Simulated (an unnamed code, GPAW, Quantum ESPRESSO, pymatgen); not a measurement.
## Which functional reproduces the cell of SiNi?

The experiment: a structure determination of SiNi (Kristallografiya 47 40 2002; from the Crystallography Open Database) gives coordinates of symmetry Pnma and, in the standard setting, a = 5.1752 Å, b = 3.3321 Å, c = 5.6094 Å; the temperature isn't stated. Of 1 other database entry left by a screen for date, conditions and known doubts (one for each paper, copies merged, outliers from papers on other subjects dropped), 1 agrees within 0.3 % on the edges; its volume differs by +0.5 %. The paper may order the axes otherwise. The database also has entries of this formula in Pmmn and P2_13, which weren't examined. The runs start from another database entry of the same phase, not among these (a = 5.1731 Å, b = 3.3381 Å, c = 5.6049 Å). The calculations give a static lattice, without the thermal and zero-point expansion that the measured cell holds, so a cell somewhat smaller than measured can be the better one. Measured, SiNi is antiferromagnetic below 700 K (arxiv:2303.11387), and the spin runs start from parallel moments. The base settings aren't converged: a denser mesh moves the PBE edges by up to 0.57 %. How near does each level of theory come, and at what cost?

Main program and level: unnamed code; plane-wave DFT, scalar-relativistic, without spin-orbit coupling; levels PBE, PBEsol, RPBE, r2SCAN, PBE-D3(BJ), PBE-D4 and r2SCAN+rVV10, program as each step says.

## 1. Starting point

Symmetry: Pnma, No. 62, orthorhombic system. The conventional cell has a = 5.173 Å, b = 3.338 Å, c = 5.605 Å, α = 90.00°, β = 90.00°, γ = 90.00°. Nearest to Si lie 6 Ni at 2.28 to 2.40 Å. Ni has 6 Si at 2.28 to 2.40 Å nearest. Farther neighbours are not listed.

## 2. PBE, the base run

The work starts with PBE at the base settings of this series. The cutoff is 420 eV.

input.yaml

```yaml
crystal:
  lattice:
    - [5.1731, 0.0, 0.0]
    - [0.0, 3.3381, 0.0]
    - [0.0, 0.0, 5.6049]
  atoms:
    - { symbol: Si, position: [0.32128, 0.75, 0.0825] }
    - { symbol: Si, position: [0.17872, 0.25, 0.5825] }
    - { symbol: Si, position: [0.82128, 0.75, 0.4175] }
    - { symbol: Si, position: [0.67872, 0.25, 0.9175] }
    - { symbol: Ni, position: [0.00779, 0.25, 0.18752], spin: 1.0 }
    - { symbol: Ni, position: [0.49221, 0.75, 0.68752], spin: 1.0 }
    - { symbol: Ni, position: [0.50779, 0.25, 0.31248], spin: 1.0 }
    - { symbol: Ni, position: [0.99221, 0.75, 0.81248], spin: 1.0 }
magnetization:
  spin_polarized: true
kpoints:
  mp_grid: { grid: [7, 10, 6] }
scf:
  occupations: { method: fermi_dirac, width: 0.05 }
hamiltonian:
  xc: pbe
  pseudopotentials: { kind: paw, paw: { folder: soft_1 } }
relax:
  f_tol: 0.01
  max_steps: 60
  cell: { stress_tol: 0.02 }
output:
  forces: true
  stress: true
  write_density: true
  write_potential: true
  elf: true
  volumetric_format: npy
```

Run with:

```
> dft run input.yaml --threads 4 --pin off --max-ram 16384MiB --backend cpu --events-out ev --progress --plain --runs-dir out
```

Numbers of over 12 decimals in the logs are rounded to 6 here.

What it wrote:

```text
Engine: dft, x86_64-unknown-linux-gnu
Pseudopotentials: kind: paw
Pseudopotential: Si, paw, valence charge 4, recommended cutoff 420 eV (normal), soft_1/Si.paw
Pseudopotential: Ni, paw, valence charge 18, recommended cutoff 420 eV (normal), soft_1/Ni.paw
Functional definition: PBE
  parameter kappa = 0.804
  parameter beta = 0.066725
  exchange = pbe_x(kappa = kappa, mu = beta*pi^2/3)
  correlation = pbe_c(beta = beta)
Crystal: 8 atoms, lattice volume = 96.787 Å³
Basis set: ecut = 420 eV, 1905 PW (Γ), exchange–correlation on 72×48×80 points (8 copies of the dense FFT grid, shifted against one another)
Bands: 56, of which v1, the nominal top of the filled ones, is band 44 counted from 1 (43 counted from 0)
Symmetry: 8 space group operations
Space group: Pnma (ITA 62), of the structure as read, at distance tolerance 4.6e-5 Å
Magnetic group: BNS 62.441 (UNI 539), of the structure as read, at distance tolerance 4.6e-5 Å
k-points: 96 of 420
Non-local potential: Si, projectors of the file, l = 0: 2, l = 1: 2, l = 2: 1
Non-local potential: Ni, projectors of the file, l = 0: 3, l = 1: 2, l = 2: 3, l = 3: 1
PAW form: soft (Blöchl's): semilocal exchange-correlation on the pseudo side does not see the compensation charge
PAW one-centre angular grid: Si, 110 points (default); XC on 64 Gauss nodes
PAW one-centre angular grid: Ni, 590 points (default); XC on 64 Gauss nodes
Initial density: superposition of atomic densities (chi_scale 0.1, normalization cell)
Starting moments: Σ|m| = 4 μB on 4 of 8 sites
Initial wavefunctions: pseudopotential atomic-orbital guess
Functional: x = pbe(κ = 0.804, μ = 0.219515), c = pbe(β = 0.066725)
SCF iter   1: F=—  HF=-25900.425300 eV  |F-HF|=—  |Δ(HF+E_count)|=         —  Δρ=7.09e-2 (↑7.09e-2 ↓2.76e-2)  dr2=2.86e0  dr2_m=1.38e0  M=1.594 μB ∫|m|=2.534 μB  β_m=0.30  ethr=3.10e-3  ⟨swp⟩=6.6  Hψ=43185  notcnv=0  defer=29
Mixer restart at iter 1: flushing history
preconditioner: auto → Kerker (q_TF=auto, 2.685 Å⁻¹)  [metal: Δε(μ)=0.007 eV  Ē_g=7.750 eV  σ=0.050 eV  W_gap=0.04  n_scr=38 (ndim 8)  ℏωp=28.2 eV  f_vac=0.000  D(μ)=3.00/eV (n_scr^D=20)]
spin=Collinear: Kerker preconditioning applied to the charge; magnetization (m = ρ↑ − ρ↓) channel mixes plain (no charge-response kernel on spin).
SCF iter   2: F=—  HF=-25900.414845 eV  |F-HF|=—  |Δ(HF+E_count)|=   1.05e-2  Δρ=5.09e-2 (↑3.30e-2 ↓5.09e-2)  dr2=1.20e0  dr2_m=1.36e0  M=1.188 μB ∫|m|=2.063 μB  β_m=0.44  ethr=3.10e-3  ⟨swp⟩=2.8  Hψ=17827  notcnv=0  defer=725
SCF iter   3: F=—  HF=-25903.424399 eV  |F-HF|=—  |Δ(HF+E_count)|=    3.01e0  Δρ=4.49e-2 (↑2.87e-2 ↓4.49e-2)  dr2=1.01e0  dr2_m=1.09e0  M=0.797 μB ∫|m|=1.589 μB  β_m=0.23  ethr=1.37e-3  ⟨swp⟩=2.2  Hψ=15609  notcnv=0  defer=723
SCF iter   4: F=—  HF=-25905.064387 eV  |F-HF|=—  |Δ(HF+E_count)|=    1.64e0  Δρ=3.30e-2 (↑2.46e-2 ↓3.30e-2)  dr2=5.55e-1  dr2_m=6.73e-1  M=0.485 μB ∫|m|=1.146 μB  β_m=0.41  ethr=1.15e-3  ⟨swp⟩=2.4  Hψ=16224  notcnv=0  defer=709
SCF iter   5: F=—  HF=-25906.235915 eV  |F-HF|=—  |Δ(HF+E_count)|=    1.17e0  Δρ=1.91e-2 (↑1.91e-2 ↓6.78e-3)  dr2=3.05e-1  dr2_m=4.24e-2  M=0.093 μB ∫|m|=0.304 μB  β_m=0.83  ethr=6.30e-4  ⟨swp⟩=3.0  Hψ=19174  notcnv=0  defer=709
SCF iter   6: F=—  HF=-25906.161706 eV  |F-HF|=—  |Δ(HF+E_count)|=   7.42e-2  Δρ=1.44e-2 (↑8.90e-3 ↓1.44e-2)  dr2=3.41e-1  dr2_m=8.43e-3  M=-0.058 μB ∫|m|=0.115 μB  β_m=0.92  ethr=3.47e-4  ⟨swp⟩=2.3  Hψ=15631  notcnv=0  defer=747
SCF iter   7: F=—  HF=-25906.186686 eV  |F-HF|=—  |Δ(HF+E_count)|=         —  Δρ=1.47e-3 (↑6.13e-4 ↓1.47e-3)  dr2=1.41e-3  dr2_m=8.17e-4  M=-0.002 μB ∫|m|=0.010 μB  β_m=0.92  ethr=3.47e-4  ⟨swp⟩=2.2  Hψ=16017  notcnv=0  defer=747
Mixer restart at iter 7: flushing history
SCF iter   8: F=—  HF=-25906.188422 eV  |F-HF|=—  |Δ(HF+E_count)|=   1.74e-3  Δρ=1.58e-3 (↑1.58e-3 ↓1.22e-3)  dr2=3.68e-3  dr2_m=3.46e-5  M=-0.000 μB ∫|m|=0.003 μB  β_m=0.92  ethr=1.60e-6  ⟨swp⟩=2.0  Hψ=22326  notcnv=0  defer=750
SCF iter   9: F=—  HF=-25906.187897 eV  |F-HF|=—  |Δ(HF+E_count)|=   5.25e-4  Δρ=1.11e-3 (↑8.98e-4 ↓1.11e-3)  dr2=2.43e-3  dr2_m=1.10e-5  M=-0.000 μB ∫|m|=0.002 μB  β_m=0.71  ethr=1.60e-6  ⟨swp⟩=2.0  Hψ=20751  notcnv=0  defer=740
SCF iter  10: F=—  HF=-25906.187501 eV  |F-HF|=—  |Δ(HF+E_count)|=   3.96e-4  Δρ=4.91e-4 (↑3.82e-4 ↓4.91e-4)  dr2=4.62e-4  dr2_m=2.91e-6  M=-0.000 μB ∫|m|=0.001 μB  β_m=0.60  ethr=1.60e-6  ⟨swp⟩=2.2  Hψ=13726  notcnv=0  defer=740
SCF iter  11: F=—  HF=-25906.187406 eV  |F-HF|=—  |Δ(HF+E_count)|=   9.46e-5  Δρ=6.81e-5 (↑5.01e-5 ↓6.81e-5)  dr2=7.31e-6  dr2_m=8.70e-8  M=-0.000 μB ∫|m|=0.000 μB  β_m=0.80  ethr=5.25e-7  ⟨swp⟩=2.0  Hψ=13883  notcnv=0  defer=740
SCF iter  12: F=—  HF=-25906.187402 eV  |F-HF|=—  |Δ(HF+E_count)|=   4.61e-6  Δρ=1.93e-5 (↑1.93e-5 ↓1.65e-5)  dr2=1.12e-6  dr2_m=1.92e-9  M=-0.000 μB ∫|m|=0.000 μB  β_m=0.90  ethr=8.31e-9  ⟨swp⟩=2.9  Hψ=18971  notcnv=0  defer=740
SCF iter  13: F=—  HF=-25906.187402 eV  |F-HF|=—  |Δ(HF+E_count)|=   2.68e-8  Δρ=7.32e-6 (↑6.32e-6 ↓7.32e-6)  dr2=1.00e-7  dr2_m=3.03e-10  M=-0.000 μB ∫|m|=0.000 μB  β_m=0.95  ethr=1.27e-9  ⟨swp⟩=2.0  Hψ=14605  notcnv=0  defer=740
SCF iter  14: F=-25906.187402 eV  HF=-25906.187402 eV  |F-HF|=2.63e-9  |Δ(HF+E_count)|=   6.30e-9  Δρ=1.28e-6 (↑1.13e-6 ↓1.28e-6)  dr2=4.87e-9  dr2_m=2.57e-11  M=-0.000 μB ∫|m|=0.000 μB  ethr=1.14e-10  ⟨swp⟩=6.0  Hψ=62308  notcnv=0
WARN: the starting moments were not kept: the SCF closed with an absolute magnetisation of 6.8e-6 μB, where they sum to 4 μB in size (4 sites). That is at most 0.1 of that sum. Measured as dr2_m measures the in/out step, that magnetisation stands 1.2e-11 eV from none, at or under the dr2_threshold of 1.0e-7 eV: it is no larger than a step whose dr2_m would equal this threshold. The system may hold no moment; this SCF [...]
SCF 1 converged in 14 iterations: F = -25906.187402 eV  dr2 = 4.87e-9
  greatest PAW one-centre occupation: 1.000 electrons in one spin orbital (limit 2), on the Ni atom at site 6 (counted from 0), in its partial waves of l = 1
relax step   1: F+E_penalty+E_count = -25906.18740151 eV  Δ(F+E_penalty+E_count) = +0.000e0 eV  max|allowed force component| = 2.721e-2 eV/Å  Δτ_max = 0.0000 Å  P = +1.762 GPa  Ω = 96.787 Å³  (14 SCF iters, dr2 threshold 1.00e-7 eV, accepted)
[...]
relax step   2: F+E_penalty+E_count = -25906.19210209 eV  Δ(F+E_penalty+E_count) = -4.701e-3 eV  max|allowed force component| = 1.605e-2 eV/Å  Δτ_max = 0.0030 Å  P = +0.753 GPa  Ω = 97.363 Å³  energy of the carried Pulay correction = -1.623e-4 eV  (7 SCF iters, dr2 threshold 8.00e-7 eV, accepted)
[...]
relax step   3: F+E_penalty+E_count = -25906.19315276 eV  Δ(F+E_penalty+E_count) = -1.051e-3 eV  max|allowed force component| = 4.277e-3 eV/Å  Δτ_max = 0.0018 Å  P = +0.008 GPa  Ω = 97.792 Å³  energy of the carried Pulay correction = -2.824e-4 eV  (7 SCF iters, dr2 threshold 8.00e-7 eV, accepted)
[...]
relax step   4: F+E_penalty+E_count = -25906.19315884 eV  Δ(F+E_penalty+E_count) = -6.088e-6 eV  max|allowed force component| = 1.532e-3 eV/Å  Δτ_max = 0.0003 Å  P = -0.004 GPa  Ω = 97.798 Å³  energy of the carried Pulay correction = -2.839e-4 eV  (6 SCF iters, dr2 threshold 3.44e-9 eV, accepted)
[...]
relax step   5: F+E_penalty+E_count = -25906.19342428 eV  Δ(F+E_penalty+E_count) = -2.654e-4 eV  max|allowed force component| = 1.528e-3 eV/Å  Δτ_max = 0.0000 Å  P = -0.006 GPa  Ω = 97.798 Å³  stress off target by 1.28e-2 GPa  SCF on the basis re-selected at this cell (its energy is not comparable with the rows above)  (10 SCF iters)
basis re-selected at this cell: Δ(F+E_penalty+E_count) = -2.654e-4 eV, ΔP = -0.001 GPa vs the last step (what re-selecting the basis moved, of the pressure what is left beyond the Pulay correction that the steps carried, after the strain that the cell walked since its last selection, with what the two solves' SCF thresholds leave and, on support functions, any second-order correction that the steps lacked; it is no m [...]
SCF converged after 10 iterations
Magnetization: -0.0000 μB (44.0000 up, 44.0000 down)
Absolute magnetization: 0.0000 μB (∫|ρ↑−ρ↓|, with the PAW one-centre terms)
Spin contamination: 0.0000 ħ² per cell (⟨S²⟩ above its minimum at these occupations)
Per-site moments (μB) at R_I (Å): [(-1.3465653303972165e-12, 0.943689), (-1.3465451655433721e-12, 0.943689), (-1.3465165994597572e-12, 0.943689), (-1.3463428637120932e-12, 0.943689), (-6.736464631656523e-13, 0.943689), (-6.73409445286582e-13, 0.943689), (-6.736562390120673e-13, 0.943689), (-6.73685019670525e-13, 0.943689)]
Free energy (F): -25906.193424 eV
Harris-Foulkes:  -25906.193424 eV  (|F-HF|=3.64e-12)
Internal energy: -25906.179804 eV  (E = F + TS)
E sigma→0 (E₀):  -25906.186614 eV
Entropy (-TS):   -0.013620 eV (-1.703 meV/atom)
Fermi energy:    14.424917 eV
--- Per-component energies (eV) ---
  E_band       = -1325.935064
  E_kinetic    = 1540.157818
  E_local      = -15086.753663  (includes V_loc(G=0)·N_el)
  E_nonlocal   = -392.070882
  E_hartree    = 7896.362468
  E_xc         = -686.130850
  E_vxc        = -785.598050  (∫ρ·V_xc dr)
  E_paw        = -8667.961703  (= ΣΔE_a)
  E_vpaw       = -2394.399429  (= ΣTr[D̂ρ^β])
  E_aug_tail   = 0.003913  (compensation charges beyond the density's cutoff)
  E_ewald      = -10509.786906
  E_smearing   = -0.013620  (= −TS)
  E_closure    = 0.000000  (closes the sum)
  Σ components = -25906.193424   (vs F -25906.193424, Δ=0.00e0)
--- Forces (eV/Å), atoms counted from 1 ---
  atom   1  Si     0.00000529    -0.00000000    -0.00043818
  atom   2  Si    -0.00000529     0.00000000    -0.00043818
  atom   3  Si     0.00000529    -0.00000000     0.00043818
  atom   4  Si    -0.00000529     0.00000000     0.00043818
  atom   5  Ni     0.00152759     0.00000000    -0.00017439
  atom   6  Ni    -0.00152759     0.00000000    -0.00017439
  atom   7  Ni     0.00152759    -0.00000000     0.00017439
  atom   8  Ni    -0.00152759    -0.00000000     0.00017439
  max |Σ_I F_I| component: 5.42e-20 eV/Å
--- Stress (GPa, compression-positive) ---
       -0.007870       0.000000      -0.000000
        0.000000      -0.012762      -0.000000
       -0.000000      -0.000000       0.003843
  P = ⅓ Tr σ = -0.0056 GPa (-0.056 kbar)
--- Band table (eV; the first three rows and the last of 192) ---
  k-point 0 ↑: bands = [... 40 lower, 12.5484, 13.2642, 13.4445, 13.4974, 14.9698, 15.6139, 17.8353, 18.4506, ... 8 higher]
  k-point 1 ↑: bands = [... 40 lower, 12.7439, 13.1351, 13.4437, 13.8724, 15.1613, 15.9574, 17.3304, 18.3261, ... 8 higher]
  k-point 2 ↑: bands = [... 40 lower, 12.8489, 12.9687, 13.5959, 14.6170, 15.0743, 16.4407, 16.7695, 17.6989, ... 8 higher]
  k-point 95 ↓: bands = [... 40 lower, 12.5819, 12.5819, 12.6074, 12.6074, 16.5852, 16.5852, 17.0963, 17.0963, ... 8 higher]
--- Relaxed structure (4 steps of the walk, 4 accepted, 1 SCFs on fresh bases) ---
  F+E_penalty+E_count = -25906.19342428 eV   max|allowed force component| = 1.528e-3 eV/Å   (the final SCF, on the basis selected at the relaxed cell)
  cell:  # Å, volume = 97.7977 Å³
    - [5.196297, 0, -2.8691005764097773e-18]
    - [0, 3.339501, 0]
    - [-3.1085851463762846e-18, 0, 5.635766]
  atoms:
    - { symbol: Si, position: [0.320633, 0.750000, 0.082088] }
    - { symbol: Si, position: [0.179367, 0.250000, 0.582088] }
    - { symbol: Si, position: [0.820633, 0.750000, 0.417912] }
    - { symbol: Si, position: [0.679367, 0.250000, 0.917912] }
    - { symbol: Ni, position: [0.00768773, 0.250000, 0.188359] }
    - { symbol: Ni, position: [0.492312, 0.750000, 0.688359] }
    - { symbol: Ni, position: [0.507688, 0.250000, 0.311641] }
    - { symbol: Ni, position: [0.992312, 0.750000, 0.811641] }
```

It took 58 s on 4 threads of Intel Xeon Platinum 8488C (Sapphire Rapids), shared host; peak memory 1 GiB.

Step by step:

```tsv
step	energy less that of the first step (eV)	largest force component (eV/Å)	pressure (GPa)	volume (Å³)
1	0.0000	0.0272	1.76	96.79
2	-0.0047	0.0160	0.75	97.36
3	-0.0058	0.0043	0.01	97.79
4	-0.0058	0.0015	0.00	97.80
5*	-0.0060	0.0015	-0.01	97.80
```

Relaxation steps marked * repeat the geometry before them on a plane-wave basis chosen anew for their cell, so energy and pressure can jump there.

The run keeps the 8 symmetry operations that it works with, so distortions that break them were not tested.

```tsv
conventional cell, symmetrised	before	after	change
a (Å)	5.173	5.196	+0.4 %
b (Å)	3.338	3.340	+0.0 %
c (Å)	5.605	5.636	+0.6 %
volume (Å³/atom)	12.10	12.22	+1.0 %
```

Final coordinates:

```
Si Ni
1.0
     5.19630    0.00000    0.00000
     0.00000    3.33950    0.00000
     0.00000    0.00000    5.63577
Si Ni
4 4
Direct
  0.32063 0.75000 0.08209
  0.17937 0.25000 0.58209
  0.82063 0.75000 0.41791
  0.67937 0.25000 0.91791
  0.00769 0.25000 0.18836
  0.49231 0.75000 0.68836
  0.50769 0.25000 0.31164
  0.99231 0.75000 0.81164
```

Conventional cell: a = 5.1963 Å (+0.41 %), b = 3.3395 Å (+0.22 %), c = 5.6358 Å (+0.47 %); volume 12.225 Å³ an atom; the starting moments died out.

PBE: volume error +1.1 %.

ELF in the ac plane at fractional y = 0.250, with atoms of Si and Ni within 0.2 Å of it. It is the smooth field of the valence electrons, not physical close to the nuclei.

Values, 15 rows by 14 columns, each cell a mean:
```
0.24 0.19 0.15 0.10 0.08 0.13 0.34 0.50 0.37 0.41 0.41 0.59 0.66 0.42
0.25 0.20 0.15 0.10 0.07 0.13 0.35 0.53 0.40 0.42 0.39 0.53 0.62 0.42
0.30 0.34 0.33 0.25 0.18 0.19 0.36 0.60 0.59 0.45 0.41 0.53 0.50 0.33
0.47 0.59 0.55 0.46 0.41 0.33 0.32 0.47 0.58 0.54 0.46 0.40 0.32 0.32
0.59 0.58 0.44 0.41 0.53 0.50 0.34 0.30 0.34 0.33 0.24 0.18 0.19 0.36
0.52 0.40 0.43 0.40 0.53 0.62 0.42 0.25 0.20 0.16 0.10 0.07 0.13 0.35
0.50 0.38 0.41 0.42 0.59 0.66 0.41 0.23 0.19 0.15 0.10 0.08 0.14 0.34
0.59 0.60 0.50 0.55 0.67 0.49 0.23 0.17 0.17 0.19 0.19 0.17 0.21 0.38
0.48 0.62 0.67 0.66 0.53 0.27 0.27 0.37 0.26 0.19 0.25 0.28 0.29 0.34
0.23 0.29 0.40 0.46 0.29 0.24 0.64 0.87 0.52 0.20 0.24 0.31 0.23 0.21
0.43 0.26 0.18 0.27 0.21 0.23 0.69 0.91 0.55 0.19 0.23 0.24 0.18 0.32
0.92 0.55 0.19 0.23 0.24 0.18 0.32 0.43 0.26 0.18 0.27 0.21 0.23 0.69
0.88 0.52 0.20 0.24 0.31 0.23 0.20 0.23 0.28 0.40 0.47 0.29 0.24 0.65
0.35 0.25 0.19 0.25 0.28 0.29 0.34 0.49 0.64 0.68 0.67 0.53 0.26 0.26
0.16 0.17 0.19 0.19 0.17 0.21 0.38 0.60 0.60 0.50 0.55 0.68 0.50 0.22
```
Columns run along a (5.2 Å), rows up along c (5.6 Å). Atoms in or near the plane, at fractional coordinates: Si at (0.18, 0.58), Si at (0.68, 0.92), Ni at (0.01, 0.19), Ni at (0.51, 0.31).

Valence density in the ac plane at fractional y = 0.250, with atoms of Si and Ni within 0.2 Å of it. It is the smooth field of the valence electrons, not physical close to the nuclei.

Ten steps, logarithmic in the rise over the least value, from '_' (0 e/Å³) to '@' (39 e/Å³), each cell a mean:
```
______________..______....__
______________..______....__
________________..__________
____________________________
....________________________
..______....________________
..______....________________
..................__________
..........::==++==..________
::........--%%@@##::____....
**==..__..--%%@@##--....::++
@@##--....::++**==..__..--%%
@@##::____....::........--%%
++--..________..........::==
....__________..............
```
Columns run along a (5.2 Å), rows up along c (5.6 Å). Atoms in or near the plane, at fractional coordinates: Si at (0.18, 0.58), Si at (0.68, 0.92), Ni at (0.01, 0.19), Ni at (0.51, 0.31).

## 3. PBEsol

PBEsol weakens the gradient correction of PBE to suit densely packed solids, so it should fall between LDA and PBE.

input.yaml: that of step 2 with these lines changed.

```diff
@@ -21,4 +21,4 @@
 hamiltonian:
-  xc: pbe
-  pseudopotentials: { kind: paw, paw: { folder: soft_1 } }
+  xc: pbesol
+  pseudopotentials: { kind: paw, paw: { folder: soft_1 }, xc_functional: pbe }
 relax:
@@ -30,5 +30 @@
   stress: true
-  write_density: true
-  write_potential: true
-  elf: true
-  volumetric_format: npy
```

What it wrote:

```text
[...]
Crystal: 8 atoms, lattice volume = 96.787 Å³
Basis set: ecut = 420 eV, 1905 PW (Γ), exchange–correlation on 72×48×80 points (8 copies of the dense FFT grid, shifted against one another)
Bands: 56, of which v1, the nominal top of the filled ones, is band 44 counted from 1 (43 counted from 0)
Symmetry: 8 space group operations
[...]
- { symbol: Si, position: [0.179170, 0.250000, 0.584256] }
    - { symbol: Si, position: [0.820830, 0.750000, 0.415744] }
    - { symbol: Si, position: [0.679170, 0.250000, 0.915744] }
    - { symbol: Ni, position: [0.0087556, 0.250000, 0.187203] }
    - { symbol: Ni, position: [0.491244, 0.750000, 0.687203] }
    - { symbol: Ni, position: [0.508756, 0.250000, 0.312797] }
    - { symbol: Ni, position: [0.991244, 0.750000, 0.812797] }
[key lines of the parts left out:]
SCF converged after 9 iterations
Magnetization: 0.0000 μB (44.0000 up, 44.0000 down)
Free energy (F): -25710.640415 eV
Fermi energy:    14.958800 eV
P = ⅓ Tr σ = 0.0032 GPa (0.032 kbar)
```

Wall time 64 s (4 threads); peak memory 1 GiB.

The PAW files were generated with PBE; the program regenerates their frozen core and local potential for this functional.

Conventional cell: a = 5.1331 Å (-0.81 %), b = 3.3201 Å (-0.36 %), c = 5.5447 Å (-1.15 %); volume 11.812 Å³ an atom; the starting moments died out.

PBEsol: volume error -2.3 %, against +1.1 % for PBE; the edges move by 1.62 % at most.

(Part 1 of 2 ends here.)

[Logs are printed without paths, hosts, clocks, repeated set-up lines and the standing remarks that a program may print on its own settings, such as how far it seeks lower states.]

[Hosts, paths, dates, database ids (printed as entryN), source tags and the programs' standing remarks are cut or masked in the printed files.]

[Quantum ESPRESSO's closing line is left out.]

[This study's Quantum ESPRESSO runs used version 7.5.]
